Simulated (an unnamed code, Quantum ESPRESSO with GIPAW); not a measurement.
# AlCl3: NMR parameters from first principles, part 2 of 2

Wanted: NMR shieldings and quadrupolar couplings for each site of AlCl3.

Quantum ESPRESSO with GIPAW; PBEsol.

So far. Step 3 (Magnetic response): In this run the largest span is that of Cl(1) (site symmetry m), with principal values 443.7, 627.4 and 705.3 ppm.

**4. Field gradients**

Level of this step: DFT, PBEsol, plane-wave PAW, default files, scalar-relativistic, field gradients (unnamed code).

27Al and 35Cl have a quadrupole moment, which couples to the field gradient and broadens the lines. The gradient is a property of the ground-state density and needs no response; it is taken from a second code that counts the whole PAW charge. C_Q = eQV_zz/h, with Q = 0.1466 barn for 27Al, -0.08112 barn for 35Cl.

This step: DFT, PBEsol, plane-wave PAW, default files (PAW set soft_2), scalar-relativistic, field gradients (unnamed code), on the same atoms.

The input, input.yaml:

```yaml
crystal:
  lattice:
    - [2.957, -5.117, 0.0]
    - [2.957, 5.117, 0.0]
    - [-1.9253310823, 0.0, 5.8387502279]
  atoms:
    - { symbol: Cl, position: [0.7841418963, 0.7841418963, 0.7720904331] }
    - { symbol: Cl, position: [0.2158581037, 0.2158581037, 0.2279095669] }
    - { symbol: Cl, position: [0.4264672304, 0.0695172482, 0.7738451465] }
    - { symbol: Cl, position: [0.9304827518, 0.5735327696, 0.2261548535] }
    - { symbol: Cl, position: [0.5735327696, 0.9304827518, 0.2261548535] }
    - { symbol: Cl, position: [0.0695172482, 0.4264672304, 0.7738451465] }
    - { symbol: Al, position: [0.1665672717, 0.8334327283, 0.0] }
    - { symbol: Al, position: [0.8334327283, 0.1665672717, 0.0] }
kpoints:
  mp_grid: { grid: [4, 4, 3] }
scf:
  occupations: { method: fixed }
hamiltonian:
  xc: pbesol
output:
  forces: false
  stress: false
  efg: { quadrupole_moments_barn: { Cl: -0.08112, Al: 0.1466 } }
```

Command:

```console
> dft run input.yaml --threads 4 --pin off --max-ram 8192MiB --backend cpu --events-out ev --progress --plain --runs-dir out
```

The program printed:

```text
[... set-up, SCF cycles and energies left out ...]
--- PAW observables at the nuclei: V_zz in 10²¹ V/m², potentials from the cell's mean, atoms counted from 1 ---
  atom   1  Cl V_zz =   -11.946392   η = 0.5948   by run symmetry: allowed   C_q = +23.4325 MHz
  atom   2  Cl V_zz =   -11.946392   η = 0.5948   by run symmetry: allowed   C_q = +23.4325 MHz
  atom   3  Cl V_zz =   -11.908721   η = 0.6155   by run symmetry: allowed   C_q = +23.3586 MHz
  atom   4  Cl V_zz =   -11.908721   η = 0.6155   by run symmetry: allowed   C_q = +23.3586 MHz
  atom   5  Cl V_zz =   -11.908721   η = 0.6155   by run symmetry: allowed   C_q = +23.3586 MHz
  atom   6  Cl V_zz =   -11.908721   η = 0.6155   by run symmetry: allowed   C_q = +23.3586 MHz
  atom   7  Al V_zz =    +0.047779   η = 0.1609   by run symmetry: allowed   C_q = +0.1694 MHz
  atom   8  Al V_zz =    +0.047779   η = 0.1609   by run symmetry: allowed   C_q = +0.1694 MHz
[the lines on potentials at the nuclei are left out]
```

The job ended after 1.2 s (4 threads of Arm Neoverse V1, shared host; peak memory 0.47 GiB; 4 s of CPU time).

The same from gipaw.x, job efg, which warns that it leaves out the neighbours' augmentation charge. V_zz in 10²¹ V/m²:

```csv
site,unnamed code,gipaw.x,"η_Q, first","η_Q, second"
Cl(1),-11.946,-11.845,0.59,0.59
Cl(2),-11.909,-11.805,0.62,0.62
Al,0.048,0.087,0.16,0.09
```

Among gradients over 0.05 the ratio is farthest from one on Al, by 81 %; the first column is used below.

Among nuclei of half-integer spin the second-order effect is largest for 35Cl on Cl(2) (spin 3/2, C_Q 23.36 MHz): at 9.4 T it moves the centre of gravity of the MAS line by -9968 ppm from δ_iso, and by a quarter of that at twice the field, by δ_Q = −(3/40)(C_Q/ν0)²(1 + η²/3)[I(I+1) − 3/4]/[I²(2I−1)²] × 10⁶ ppm with ν0 = 39.3 MHz. A line so broad is out of reach of MAS and is recorded static.

**5. From shieldings to shifts**

Covalently bonded atoms count as neighbours within 1.18 times the sum of their radii. Otherwise a cation's neighbours lie within 1.2 times its shortest bond (1.3 for large cations, each anion's radius taken off where they differ), and an anion's are the cations that count it.

```csv
site,atom no.,atoms in cell,surroundings,bonds (Å),σ_iso (ppm),C_Q (MHz),η_Q
Cl(1),1,2,bound to Al2,2.319,592.1,23.4,0.59
Cl(2),3,4,bound to Al2,2.318,589.1,23.4,0.62
Al,7,2,AlCl6,2.318,532.4,0.17,0.16
```

The 2 Cl sites spread over 3.0 ppm in shielding, from Cl(2) (least shielded) to Cl(1).

Simulated spectrum: 35Cl static powder, 16.4 T (68.5 MHz), central transition to second order, lines broadened by 470 ppm; the axis counts ppm from the isotropic position of Cl(1), as −Δσ; rigid lattice, with dipolar and J couplings and satellite transitions left out.

offset (ppm), intensity and a bar:
```
    10704       0.00 
     9799       0.00 
     8895       0.00 
     7990       0.08 ##
     7155       0.27 ########
     6251       0.30 #########
     5347       0.33 ##########
     4512       0.37 ###########
     3607       0.50 ###############
     2981       1.00 ##############################
     2703       0.89 ###########################
     1868       0.61 ##################
      963       0.61 ##################
       59       0.62 ###################
     -845       0.62 ###################
    -1680       0.64 ###################
    -2585       0.69 #####################
    -3489       0.86 ##########################
    -3698       0.90 ###########################
    -4324       0.72 ######################
    -5229       0.60 ##################
    -6133       0.53 ################
    -6968       0.49 ###############
    -7872       0.45 ##############
    -8777       0.42 #############
    -9681       0.40 ############
   -10516       0.38 ###########
   -11421       0.36 ###########
   -12325       0.35 ##########
   -13160       0.33 ##########
   -14064       0.32 ##########
   -14969       0.30 #########
   -15804       0.06 ##
   -16708       0.00 
   -17613       0.00 
   -18447       0.00
```

Most prominent maxima (ppm: height): 2981: 1.00, -3698: 0.90.

**6. Other settings and structures**

Each row names what was changed: another mesh tests the sampling of the zone; another functional shows how far the paramagnetic term hangs on the exchange-correlation form; another cutoff tests the basis.

Changes of σ_iso (ppm) against the run above (PBEsol, cutoffs 55 and 330 Ry, mesh 3×3×3). A run is marked as doubtful where the f-sum miss passes 0.015 electrons, or that much for each three atoms in larger cells (with Tl, Pb, Hg, Bi or Sn a third of that, or a mesh spacing over 0.26 Å⁻¹), or where the susceptibility is unphysically large.

```csv
run,f-sum miss,Cl(1),Cl(2),Al
mesh 4×4×3,0.0055,+7.6,+7.4,+0.3
LDA,0.023,-33.9,-33.9,-11.4
cutoffs 40 and 240 Ry (coarse on purpose),0.021,-0.0,-0.0,-0.0
mesh 2×2×2 (marked),0.35,-94.0,-83.5,-5.5
```

The largest move is -94.0 ppm, on Cl(1), from mesh 2×2×2.

**7. Results**

- 27Al shielding without shape term: 532.4 ppm
- 27Al size of C_Q: 0.17 MHz
- 35Cl shielding without shape term: 589.1, 592.1 ppm
- 35Cl size of C_Q: 23.36, 23.43 MHz

In words: 27Al has one site (AlCl6), with isotropic shielding 532.4 ppm (shape term left out) and C_Q 0.17 MHz. A shift needs a reference, δ = σ_ref − σ, fixed on measured compounds; for 27Al of this kind at this level too few were at hand, or they scattered too widely about a line, so none is given. Going to mesh 4×4×3 changes no isotropic shielding by more than 7.6 ppm, a first measure of the error left in that respect. A higher cutoff was not carried through on these files. The cheaper run with cutoffs 40 and 240 Ry is off by 0.0070 ppm on Al. The largest change with the functional is 33.9 ppm in absolute shielding; part of that drops out once each functional has its own reference line. This build of gipaw.x prints that it is not audited and that its numbers are no references by themselves. It also reports spline_ps as false although the input sets it; why was not traced.

[Banner, clock, file and message-heading lines were taken out of the pw.x and gipaw.x logs.]

[Logs are printed without paths, hosts, clocks, repeated set-up lines and the standing remarks that a program may print on its own settings, such as how far it seeks lower states.]

[Hosts, paths, dates, database ids (printed as entryN), source tags and the programs' standing remarks are cut or masked in the printed files.]

[Where no reference line passes its bar on scatter, no shift is given, so a measured shift of this compound may stand uncompared.]

[This study's Quantum ESPRESSO runs used a patched development version (8.0dev).]
